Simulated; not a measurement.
# Zr on the Sn site in SnO2: levels by LDA and G0W0, part 2 of 2

Wanted: localised states, quasiparticle levels and excitons of Zr on the Sn site in SnO2.

LDA, HSE06 and G0W0 in a supercell, plane waves, PAW. Known limits of the many-body steps: not at the basis limit; no spin-orbit coupling; coarse k mesh.

So far. Step 3 (The perfect supercell: G0W0): The gap on the mesh goes from 1.12 eV to 2.78 eV, a correction of +1.66 eV. Between the two edge states, bare exchange in place of the xc potential would open the gap by 10.34 eV, and correlation takes back 8.68 eV. Step 4 (The perfect supercell: HSE06): The gap stands +1.90 eV against LDA.

**7. The defect cell: G0W0, 3×3×2 mesh, 340 empty bands, screening to 90 eV, PAW set soft_1 files**

This step: G0W0 on LDA, plane waves, PAW; PAW set soft_1.

Input file input.yaml:

```yaml
crystal:
  lattice:
    - [-4.738, -4.738, 0.0]
    - [-4.738, 4.738, 0.0]
    - [0.0, -4.738, -6.373]
  atoms:
    - { symbol: Zr, position: [0.0, 0.0, 0.0] }
    - { symbol: Sn, position: [0.2509699113, 0.7490300887, 0.4980601773] }
    - { symbol: Sn, position: [0.5, 0.5, 0.0] }
    - { symbol: Sn, position: [0.7490300887, 0.2509699113, 0.5019398227] }
    - { symbol: Sn, position: [0.6246041489, 0.8753958511, 0.7507917021] }
    - { symbol: Sn, position: [0.8739764603, 0.6260235397, 0.2520470795] }
    - { symbol: Sn, position: [0.1260235397, 0.3739764603, 0.7479529205] }
    - { symbol: Sn, position: [0.3753958511, 0.1246041489, 0.2492082979] }
    - { symbol: O, position: [0.6925757021, 0.0, 0.0] }
    - { symbol: O, position: [0.9437962585, 0.7509142021, 0.5018284041] }
    - { symbol: O, position: [0.1933330382, 0.5, 0.0] }
    - { symbol: O, position: [0.4456246626, 0.2490857979, 0.4981715959] }
    - { symbol: O, position: [0.6244237102, 0.1814762447, 0.7511525796] }
    - { symbol: O, position: [0.8733569974, 0.9311146499, 0.2532860053] }
    - { symbol: O, position: [0.1266430026, 0.6778286447, 0.7467139947] }
    - { symbol: O, position: [0.3755762898, 0.4303236651, 0.2488474204] }
    - { symbol: O, position: [0.3074242979, 0.0, 0.0] }
    - { symbol: O, position: [0.5543753374, 0.7509142021, 0.5018284041] }
    - { symbol: O, position: [0.8066669618, 0.5, 0.0] }
    - { symbol: O, position: [0.0562037415, 0.2490857979, 0.4981715959] }
    - { symbol: O, position: [0.6244237102, 0.5696763349, 0.7511525796] }
    - { symbol: O, position: [0.8733569974, 0.3221713553, 0.2532860053] }
    - { symbol: O, position: [0.1266430026, 0.0688853501, 0.7467139947] }
    - { symbol: O, position: [0.3755762898, 0.8185237553, 0.2488474204] }
kpoints:
  mp_grid: { grid: [3, 3, 2] }
hamiltonian:
  xc: lda
  pseudopotentials: { kind: paw, paw: { folder: soft_1 }, xc_functional: pbe }
scf:
  occupations: { method: fixed }
gw:
  n_empty_bands: 340
  ecut_chi: 90.0
  qp_bands: [v5, c5]
  qp_kpoints: band_edges
  screening: { model: contour_deformation }
```

On the command line:

```bash
$ dft run input.yaml --threads 8 --pin off --max-ram 17510MiB --backend cpu --events-out ev --progress --plain --runs-dir out
```

Numbers of over 12 decimals in the logs are rounded to 6 here.

Log:

```text
[...]
Crystal: 24 atoms, lattice volume = 286.130 Å³
Basis set: ecut = 420 eV, 5597 PW (Γ)
Bands: 127, of which v1, the nominal top of the filled ones, is band 103 counted from 1 (102 counted from 0)
Symmetry: 2 space group operations
k-points: 10 of 18
[...]
SCF iter   1: F=—  HF=-54128.849678 eV  |F-HF|=—  |Δ(HF+E_count)|=         —  Δρ=6.89e-2  dr2=1.34e1  ethr=3.10e-3  ⟨swp⟩=4.0  Hψ=4395  notcnv=0  defer=213
[...]
SCF iter  10: F=-54124.999080 eV  HF=-54124.999080 eV  |F-HF|=5.40e-8  |Δ(HF+E_count)|=   7.11e-8  Δρ=5.98e-6  dr2=8.91e-8  ethr=4.85e-11  ⟨swp⟩=13.4  Hψ=6116  notcnv=0
SCF 1 converged in 10 iterations: F = -54124.999080 eV  dr2 = 8.91e-8
[...]
G₀W₀ screening: q 1/10
[... further progress lines ...]
[...]
SCF converged after 10 iterations
Free energy (F): -54124.999080 eV
[...]
Internal energy: -54124.999080 eV  (E = F + TS)
E sigma→0 (E₀):  -54124.999080 eV
Fermi energy:    9.271376 eV
[...]
--- Band table (eV; the first three rows and the last of 10) ---
  k-point 0: bands = [... 99 lower, 8.4242, 8.5025, 8.5627, 9.2714, 10.9384, 13.1446, 14.0258, 14.2710, ... 20 higher]
  k-point 1: bands = [... 99 lower, 8.5446, 8.5662, 8.7397, 8.7642, 12.6354, 13.0258, 13.2586, 13.7042, ... 20 higher]
  k-point 2: bands = [... 99 lower, 8.5123, 8.5778, 8.7120, 9.0176, 12.1640, 13.1893, 14.0117, 14.3697, ... 20 higher]
  k-point 9: bands = [... 99 lower, 8.5175, 8.5298, 8.5663, 8.8240, 12.7846, 13.3129, 13.8375, 14.2224, ... 20 higher]
[...]
0    99      8.4126   -26.4675     5.0973   -21.0937  0.7572     8.1350     8.1362  root
     0   100      8.4242   -26.3842     5.0036   -21.1110  0.7578     8.1535     8.1546  root
     0   101      8.5025   -26.4382     5.1774   -20.9890  0.7555     8.2295     8.2306  root
     0   102      8.5627   -26.6892     4.9930   -21.4848  0.7594     8.3508     8.3514  root
     0   103      9.2714   -26.9506     5.4340   -21.1992  0.7549     8.9525     8.9540  root
     0   104     10.9384   -14.6418    -3.1143   -19.1266  0.8231    12.3277    12.3089  root
     0   105     13.1446   -11.3309    -4.7306   -17.8163  0.8034    14.9441    14.8993  root
     0   106     14.0258   -14.0715    -4.0590   -19.9968  0.8072    15.9338    15.8922  root
     0   107     14.2710   -14.5122    -3.9685   -20.3891  0.8037    16.2253    16.1794  root
     0   108     14.3972   -11.8600    -4.9881   -18.6518  0.7888    16.2570    16.2009  root
     1    99      8.4141   -26.5012     5.6469   -20.4054  0.7491     7.9618     7.9652  root
     1   100      8.5446   -26.6128     5.2334   -21.0680  0.7558     8.2317     8.2331  root
     1   101      8.5662   -26.9122     5.0576   -21.6266  0.7599     8.3375     8.3382  root
     1   102      8.7397   -26.1939     5.4452   -20.3591  0.7514     8.3476     8.3501  root
[...]
9   104     12.7846   -15.1700    -3.3221   -20.0942  0.8083    14.4298    14.3867  root
     9   105     13.3129   -11.6501    -4.7781   -18.2085  0.7995    15.1408    15.0932  root
     9   106     13.8375   -13.0297    -4.3777   -19.2154  0.7996    15.6901    15.6455  root
     9   107     14.2224   -12.9555    -4.3723   -19.1022  0.7976    16.0426    15.9967  root
     9   108     14.3211   -14.3074    -4.0675   -20.2176  0.7967    16.2115    16.1639  root
```

Elapsed: 7.2 min, on 8 threads of Intel Xeon at 2.70GHz, shared host; peak memory 4.1 GiB.

Numbers from this step:

| Property | Result |
| --- | --- |
| bands summed | 443 |
| RPA ε∞ on this mesh (eigenvalues) | 4.428, 4.489, 4.839 |
| plane waves in the screening matrix | 541 |
| q-points in the mesh | 18 |
| G0W0, highest filled to lowest empty level | 3.355 eV |
| k of the highest filled level | 0, 0, 0 |
| k of the lowest empty level | 0, 0, 0 |
| the same at the start | 1.667 eV |
| Z of the highest filled level | 0.7549 |
| Z of the lowest empty level | 0.8231 |
| least direct G0W0 gap on the computed points | 3.355 eV |

The gap on the mesh goes from 1.67 eV to 3.35 eV, a correction of +1.69 eV. Between the two edge states, bare exchange in place of the xc potential would open the gap by 10.24 eV, and correlation takes back 8.55 eV.

Limits: finite bands, cutoff and mesh; no spin-orbit coupling; coarse k mesh. v1 is the top filled band, c1 the lowest empty one. Levels before and after the correction, in eV, zero at the valence-band top of each column:

```csv
,conduction bottom,valence top
Kohn-Sham,1.67,0.00
G0W0,3.35,0.00
```

```
           level  occupation  energy (eV)
Kohn-Sham   Γ v5           2       -0.859
Kohn-Sham   Γ v4           2       -0.847
Kohn-Sham   Γ v3           2       -0.769
Kohn-Sham   Γ v2           2       -0.709
Kohn-Sham   Γ v1           2        0.000
Kohn-Sham   Γ c1           0        1.667
Kohn-Sham   Γ c2           0        3.873
Kohn-Sham   Γ c3           0        4.754
Kohn-Sham   Γ c4           0        5.000
Kohn-Sham   Γ c5           0        5.126
     G0W0   Γ v5           2       -0.818
     G0W0   Γ v4           2       -0.799
     G0W0   Γ v3           2       -0.723
     G0W0   Γ v2           2       -0.603
     G0W0   Γ v1           2        0.000
     G0W0   Γ c1           0        3.355
     G0W0   Γ c2           0        5.945
     G0W0   Γ c3           0        6.938
     G0W0   Γ c4           0        7.225
     G0W0   Γ c5           0        7.247
```

**8. The defect cell: HSE06**

This step: DFT, HSE06, plane waves, PAW; PAW set soft_1.

input.yaml, as its differences from that of step 7:

```diff
@@ -33,11 +33,8 @@
 hamiltonian:
-  xc: lda
-  pseudopotentials: { kind: paw, paw: { folder: soft_1 }, xc_functional: pbe }
+  xc: hse06
+  pseudopotentials: { kind: paw, paw: { folder: soft_1 } }
 scf:
   occupations: { method: fixed }
-gw:
-  n_empty_bands: 340
-  ecut_chi: 90.0
-  qp_bands: [v5, c5]
-  qp_kpoints: band_edges
-  screening: { model: contour_deformation }
+  n_extra_bands: 7
+output:
+  eigenvalues: true
```

Log:

```text
[...]
Crystal: 24 atoms, lattice volume = 286.130 Å³
Basis set: ecut = 420 eV, 5597 PW (Γ)
Bands: 110, of which v1, the nominal top of the filled ones, is band 103 counted from 1 (102 counted from 0)
Symmetry: 2 space group operations
k-points: 10 of 18
[...]
SCF iter   1: F=—  HF=-55440.519075 eV  |F-HF|=—  |Δ(HF+E_count)|=         —  Δρ=8.06e-2  dr2=1.74e1  ethr=1.00e-1  ⟨swp⟩=3.2  Hψ=3398  notcnv=0
[...]
SCF iter   7: F=-55436.666266 eV  HF=-55436.666199 eV  |F-HF|=6.65e-5  |Δ(HF+E_count)|=   8.16e-5  Δρ=2.85e-4  dr2=7.98e-5  ethr=7.76e-7  ⟨swp⟩=3.8  Hψ=2879  notcnv=0
SCF 1 stopped early in 7 iterations: F = -55436.666266 eV  dr2 = 7.98e-5
[...]
Frozen-core exchange: fock
SCF iter   1: F=—  HF=-55465.715893 eV  |F-HF|=—  |Δ(HF+E_count)|=         —  Δρ=9.62e-3  dr2=2.38e-1  ethr=3.87e-7  ⟨swp⟩=8.7  Hψ=6665  notcnv=0
[...]
Frozen-core exchange: fock
SCF iter   1: F=—  HF=-55465.739624 eV  |F-HF|=—  |Δ(HF+E_count)|=         —  Δρ=8.82e-5  dr2=2.12e-5  ethr=1.41e-6  ⟨swp⟩=3.0  Hψ=2597  notcnv=0
[...]
SCF iter   5: F=-55465.739653 eV  HF=-55465.739653 eV  |F-HF|=3.03e-8  |Δ(HF+E_count)|=   5.33e-7  Δρ=3.95e-6  dr2=3.99e-8  ethr=4.35e-11  ⟨swp⟩=5.6  Hψ=3955  notcnv=0
SCF 3 converged in 5 iterations: F = -55465.739653 eV  dr2 = 3.99e-8
[...]
Free energy (F): -55465.739646 eV
Frozen-core exchange: fock
[...]
Internal energy: -55465.739646 eV  (E = F + TS)
E sigma→0 (E₀):  -55465.739646 eV
Fermi energy:    8.335370 eV
[...]
--- Band table (eV; the first three rows and the last of 10) ---
  k-point 0: bands = [... 99 lower, 7.5923, 7.6345, 7.7274, 8.3354, 11.8740, 14.2537, 15.2341, 15.4445, ... 3 higher]
  k-point 1: bands = [... 99 lower, 7.6528, 7.7097, 7.7915, 7.8047, 13.7415, 14.0747, 14.3585, 14.8751, ... 3 higher]
  k-point 2: bands = [... 99 lower, 7.5804, 7.6980, 7.8264, 8.0884, 13.1240, 14.3079, 15.1751, 15.5237, ... 3 higher]
  k-point 9: bands = [... 99 lower, 7.6278, 7.6448, 7.6733, 7.9001, 13.8012, 14.4304, 14.9163, 15.3004, ... 3 higher]
```

The job ended after 70 s (8 threads; peak memory 6 GiB).

Numbers from this step:

```
highest filled to lowest empty level : 3.539 eV
highest filled level at              : k = Γ
lowest empty level at                : k = Γ
least direct gap                     : 3.539 eV
exact-exchange fraction              : 0.25
```

The gap stands +1.87 eV against LDA.

**9. Levels and corrections**

Bands near the gap of the defect cell: share of density within 3 Å of the centre, width over the mesh, and mean G0W0 correction less that of v1. Within a degenerate set only the sum of the shares has meaning.

```csv
band,share near centre,LDA width (eV),mean correction (eV),Z
v5,0.32,0.10,−0.01,0.75
v4,0.37,0.12,+0.02,0.75
v3,0.49,0.08,+0.05,0.76
v2,0.43,0.18,+0.02,0.75
v1,0.38,0.58,+0.00,0.75
c1,0.40,2.18,+1.96,0.81
c2,0.61,0.66,+2.10,0.80
c3,0.45,0.77,+2.14,0.80
c4,0.48,0.67,+2.17,0.80
c5,0.59,0.38,+2.19,0.80
```

| level | gap, perfect (eV) | highest filled to lowest empty, defect cell (eV) |
| --- | --- | --- |
| LDA | 1.12 | 1.67 |
| HSE06 | 3.02 | 3.54 |
| G0W0 | 2.78 | 3.35 |

**10. Outcome**

```yaml
lda_defect_cell: 1.67 eV
hse06_defect_cell: 3.54 eV
g0w0_defect_cell: 3.35 eV
g0w0_perfect_cell: 2.78 eV
supercell: 24 atoms, 3×3×2 mesh
known_limits: not at the basis limit; no spin-orbit coupling; coarse k mesh
```

What this shows: No band shown gathers strongly near the centre, so the defect puts no clear level into the gap. G0W0 opens the host gap by +1.66 eV and the separation of highest filled and lowest empty level in the defect cell by +1.69 eV. Levels are vertical, at one geometry; charge transition levels would need relaxation in each state. The 3×3×2 mesh is coarse for this cell (its supercell is 16 Å along the shortest edge). The RPA ε∞ on it, from the LDA start, is 4.43, 4.49 and 4.84; such meshes misread the long-range screening, most where the gap is narrow. The many-body steps are scalar-relativistic: spin-orbit coupling is not in them.

[Paths, hosts, dates, memory and timing lines, banners, echoed tables and standing remarks are left out of the program output.]

[Logs are printed without paths, hosts, clocks, repeated set-up lines and the standing remarks that a program may print on its own settings, such as how far it seeks lower states.]

[Runs of the session that timed out or met a known fault of the program may be left out.]

[Cells called generated may have been cut or substituted from an entry of the Crystallography Open Database or the Materials Project.]

[Hosts, paths, dates, database ids (printed as entryN), source tags and the programs' standing remarks are cut or masked in the printed files.]
